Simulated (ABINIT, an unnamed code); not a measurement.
# Do two plane-wave codes agree on Rb2H6Pt (Fm-3m)?, part 3 of 3

At matched settings, how closely do two programs agree for Rb2H6Pt (Fm-3m)?

ABINIT 10.8.3 and the unnamed code; LDA and many-body steps on it, plane waves. Known limits of the many-body steps: not at the basis limit; no spin polarisation; d states lean on the start; no spin-orbit coupling; coarse k mesh.

So far. Step 6 (ABINIT, norm-conserving, contour deformation): Against G0W0 in ABINIT (2×2×2 mesh, 123 bands, screening to 114.3 eV, Godby-Needs plasmon pole), the gap moves by −0.068 eV. Step 7 (unnamed code, norm-conserving, Godby-Needs plasmon pole): Against G0W0 in ABINIT (2×2×2 mesh, 123 bands, screening to 114.3 eV, Godby-Needs plasmon pole), the gap moves by +0.107 eV.

## 8. The unnamed code, PAW, contour deformation

This step: G0W0 on LDA, plane waves, PAW.

Input file input.yaml:

```yaml
crystal:
  lattice:
    - [0.0, 4.26079592, 4.26079592]
    - [4.26079592, 0.0, 4.26079592]
    - [4.26079592, 4.26079592, 0.0]
  atoms:
    - { symbol: Rb, position: [0.75, 0.75, 0.75] }
    - { symbol: Rb, position: [0.25, 0.25, 0.25] }
    - { symbol: H, position: [0.80730534, 0.80730534, 0.19269466] }
    - { symbol: H, position: [0.19269466, 0.80730534, 0.19269466] }
    - { symbol: H, position: [0.80730534, 0.19269466, 0.19269466] }
    - { symbol: H, position: [0.19269466, 0.19269466, 0.80730534] }
    - { symbol: H, position: [0.80730534, 0.19269466, 0.80730534] }
    - { symbol: H, position: [0.19269466, 0.80730534, 0.80730534] }
    - { symbol: Pt, position: [0.0, 0.0, 0.0] }
kpoints:
  mp_grid: { grid: [2, 2, 2] }
hamiltonian:
  xc: lda
scf:
  occupations: { method: fixed }
gw:
  n_empty_bands: 102
  ecut_chi: 114.29
  qp_bands: [v2, c2]
  qp_kpoints: [[0.5, 0.5, 0.0], [0.0, 0.0, 0.0]]
  screening: { model: contour_deformation }
```

Run with:

```sh
$ dft run input.yaml --threads 4 --pin off --max-ram 7372MiB --backend cpu --events-out ev --progress --plain --runs-dir out
```

Numbers of over 12 decimals in the logs are rounded to 6 here.

The log of the run:

```text
[...]
Crystal: 9 atoms, lattice volume = 154.704 Å³
Basis set: ecut = 420 eV, 2975 PW (Γ)
Bands: 30, of which v1, the nominal top of the filled ones, is band 21 counted from 1 (20 counted from 0)
Symmetry: 48 space group operations
[...]
k-points: 3 of 8
[...]
SCF iter   1: F=—  HF=-18684.012418 eV  |F-HF|=—  |Δ(HF+E_count)|=         —  Δρ=9.01e-3  dr2=9.16e-2  ethr=1.77e-3  ⟨swp⟩=5.0  Hψ=334  notcnv=0  defer=20
[...]
SCF iter   7: F=-18683.984729 eV  HF=-18683.984729 eV  |F-HF|=5.96e-9  |Δ(HF+E_count)|=   1.14e-7  Δρ=2.34e-6  dr2=1.24e-8  ethr=2.38e-10  ⟨swp⟩=10.7  Hψ=439  notcnv=0
SCF 1 converged in 7 iterations: F = -18683.984729 eV  dr2 = 1.24e-8
[...]
NSCF: frozen V_eff on 3 k-points
G₀W₀ screening: q 1/3
[... further progress lines ...]
[...]
SCF converged after 7 iterations
Free energy (F): -18683.984729 eV
[...]
Internal energy: -18683.984729 eV  (E = F + TS)
E sigma→0 (E₀):  -18683.984729 eV
Fermi energy:    1.527936 eV
[...]
--- Band table (eV) ---
  k-point 0: bands = [... 17 lower, 0.7729, 1.2158, 1.2158, 1.2158, 6.0658, 7.0076, 7.0076, 10.1387, ... 5 higher]
  k-point 1: bands = [... 17 lower, 0.7542, 0.8191, 1.4776, 1.4776, 6.8403, 6.8403, 7.6921, 7.7907, ... 5 higher]
  k-point 2: bands = [... 17 lower, 0.7468, 0.7941, 1.5279, 1.5279, 5.2990, 7.5342, 8.2484, 8.4147, ... 5 higher]
--- G₀W₀: contour deformation, 6 samples at zero and on the imaginary axis and 1 off it, 8 q-points, 102 empty bands' worth ---
[...]
0    20      1.2158   -15.2161     2.3748   -11.6400  0.7910    -0.0073     0.0146  root
     0    21      1.2158   -15.2161     2.3748   -11.6400  0.7910    -0.0073     0.0146  root
     0    22      6.0658    -3.9175    -3.1068    -8.1043  0.8396     7.1613     7.1458  root
     0    23      7.0076    -8.9176    -2.9519   -13.4916  0.8223     8.6673     8.6296  root
     2    20      1.5279   -15.9735     2.3834   -12.4064  0.7928     0.3240     0.3444  root
     2    21      1.5279   -15.9735     2.3834   -12.4064  0.7928     0.3240     0.3444  root
     2    22      5.2990    -7.2453    -2.5850   -11.0136  0.8318     6.4996     6.4823  root
     2    23      7.5342    -5.5232    -3.1764   -10.0926  0.8346     8.9554     8.9272  root
```

The job ended after 3.8 s (4 threads of Arm Neoverse V2, shared host; peak memory 0.43 GiB; 13 s of CPU time).

This step gave:

| Quantity | Value |
| --- | --- |
| G0W0 gap on the points computed | 6.138 eV |
| starting gap on the mesh | 3.771 eV |
| Z at the valence top | 0.7928 |
| Z at the conduction bottom | 0.8318 |
| k of the valence top | 0, -0.5, -0.5 |
| k of the conduction bottom | 0, -0.5, -0.5 |
| gap by the linearised equation | 6.176 eV |

Against G0W0 in ABINIT (2×2×2 mesh, 123 bands, screening to 114.3 eV, contour deformation), the gap moves by +0.106 eV.

## 9. The unnamed code, norm-conserving, contour deformation

This step: G0W0 on LDA, plane waves, norm-conserving pseudopotentials.

input.yaml: that of step 8 with these lines changed.

```diff
@@ -19,2 +19,3 @@
   xc: lda
+  pseudopotentials: { kind: nc, accuracy: standard }
 scf:
@@ -27 +28,4 @@
   screening: { model: contour_deformation }
+  pair_densities: pseudo
+basis:
+  ecutwfc: 925.19
```

The log of the run:

```text
[...]
Crystal: 9 atoms, lattice volume = 154.704 Å³
Basis set: ecut = 925.19 eV, 9841 PW (Γ)
Bands: 30, of which v1, the nominal top of the filled ones, is band 21 counted from 1 (20 counted from 0)
Symmetry: 48 space group operations
[...]
k-points: 3 of 8
[...]
0    22      6.1240    -3.1727    -3.0971    -7.2853  0.8397     7.1532     7.1396  root
     0    23      7.0650    -7.1035    -2.9162   -11.6121  0.8226     8.6935     8.6574  root
     2    20      1.5848   -15.2243     2.3901   -11.6034  0.7929     0.3319     0.3541  root
     2    21      1.5848   -15.2243     2.3901   -11.6034  0.7929     0.3319     0.3541  root
     2    22      5.3569    -5.7821    -2.5667    -9.4954  0.8319     6.5196     6.5035  root
     2    23      7.5947    -4.3197    -3.1497    -8.8156  0.8348     8.9670     8.9409  root
[key lines of the parts left out:]
SCF converged after 9 iterations
Free energy (F): -5128.914377 eV
Fermi energy:    1.584838 eV
```

It took 6.7 s on 4 threads; peak memory 0.71 GiB.

This step gave:

* G0W0 gap on the points computed: 6.149 eV
* starting gap on the mesh: 3.772 eV
* k of the valence top: 0, -0.5, -0.5
* k of the conduction bottom: 0, -0.5, -0.5
* gap by the linearised equation: 6.188 eV

Against G0W0 in ABINIT (2×2×2 mesh, 123 bands, screening to 114.3 eV, contour deformation), the gap moves by +0.117 eV.

## 10. Side by side

Times are wall times on the hardware named with each run, good to a factor of about two.

| run | mesh | bands | screening cutoff (eV) | DFT gap (eV) | gap on the mesh (eV) | direct (eV) | ε∞ used | time |
| --- | --- | --- | --- | --- | --- | --- | --- | --- |
| ABINIT, norm-conserving, Godby-Needs plasmon pole | 2×2×2 | 123 | 114.3 | 3.783 | 6.100 | 6.100 | 2.81 | - |
| ABINIT, norm-conserving, contour deformation | 2×2×2 | 123 | 114.3 | 3.783 | 6.032 | 6.032 | 2.83 | - |
| unnamed code, norm-conserving, Godby-Needs plasmon pole | 2×2×2 | 123 | 114.29 | 3.772 | 6.207 | - | 2.82 | 6.5 s |
| unnamed code, PAW, contour deformation | 2×2×2 | 123 | 114.29 | 3.771 | 6.138 | - | 2.82 | 3.8 s |
| unnamed code, norm-conserving, contour deformation | 2×2×2 | 123 | 114.29 | 3.772 | 6.149 | - | 2.82 | 6.7 s |

## 11. Outcome

| Property | Result |
| --- | --- |
| ABINIT, norm-conserving, Godby-Needs plasmon pole | 6.100 eV |
| ABINIT, norm-conserving, contour deformation | 6.032 eV |
| unnamed code, norm-conserving, Godby-Needs plasmon pole | 6.207 eV |
| unnamed code, PAW, contour deformation | 6.138 eV |
| unnamed code, norm-conserving, contour deformation | 6.149 eV |
| known limits | not at the basis limit; no spin polarisation; d states lean on the start; no spin-orbit coupling; coarse k mesh |

**Reading.** The unnamed code, norm-conserving, Godby-Needs plasmon pole lies +0.107 eV from ABINIT, norm-conserving, Godby-Needs plasmon pole; the starts differ by −0.011 eV and the shifts by +0.118 eV. The unnamed code solves the quasiparticle equation for its root while ABINIT linearises it; linearised, the unnamed code gives 6.224 eV, +0.124 eV from ABINIT. The unnamed code, PAW, contour deformation lies +0.106 eV from ABINIT, norm-conserving, contour deformation; the starts differ by −0.012 eV and the shifts by +0.118 eV. The unnamed code solves the quasiparticle equation for its root while ABINIT linearises it; linearised, the unnamed code gives 6.176 eV, +0.144 eV from ABINIT. The unnamed code, norm-conserving, contour deformation lies +0.117 eV from ABINIT, norm-conserving, contour deformation; the starts differ by −0.011 eV and the shifts by +0.128 eV. The unnamed code solves the quasiparticle equation for its root while ABINIT linearises it; linearised, the unnamed code gives 6.188 eV, +0.156 eV from ABINIT. Rows with PAW differ in potentials and in the treatment of core-valence exchange; only pairs with norm-conserving files and the same frequency model test the programs themselves. The unnamed code builds its density on the GW mesh itself and its time holds the whole chain; ABINIT read a density from a denser mesh. Bands and cutoff are finite, so the gap is not at the basis limit. The miss can reach some tenths of an eV and take either sign; the mesh is an error of its own. In the G0W0 runs levels were corrected at 2 k points alone, so a gap called «on the mesh» is the least over those, and an edge elsewhere would be missed. The 2×2×2 mesh is coarse for this cell (its supercell is 12 Å along the shortest edge). The RPA ε∞ on it, from the LDA start, is 2.82; such meshes misread the long-range screening, most where the gap is narrow. The runs have no spin polarisation. For a closed low-spin shell that is the natural state; where a d or f shell is open it is a constraint, and the gap is then not the crystal's own. With d states at the gap, one-shot GW leans hard on its start. The many-body steps are scalar-relativistic: spin-orbit coupling is not in them.

[Paths, hosts, dates, memory and timing lines, banners, echoed tables and standing remarks are left out of the program output.]

[Logs are printed without paths, hosts, clocks, repeated set-up lines and the standing remarks that a program may print on its own settings, such as how far it seeks lower states.]

[Runs of the session that timed out or met a known fault of the program may be left out.]

[Hosts, paths, dates, database ids (printed as entryN), source tags and the programs' standing remarks are cut or masked in the printed files.]

[G0W0 gaps are taken among the corrected bands and points alone; a level outside them can change the order at an edge.]

[Where the unnamed code stands beside ABINIT at settings called matched, ABINIT's density can come from a denser mesh and the files from another edition; pairs whose starting gaps differed by over 0.03 eV were left out, so agreement reads better than it is.]
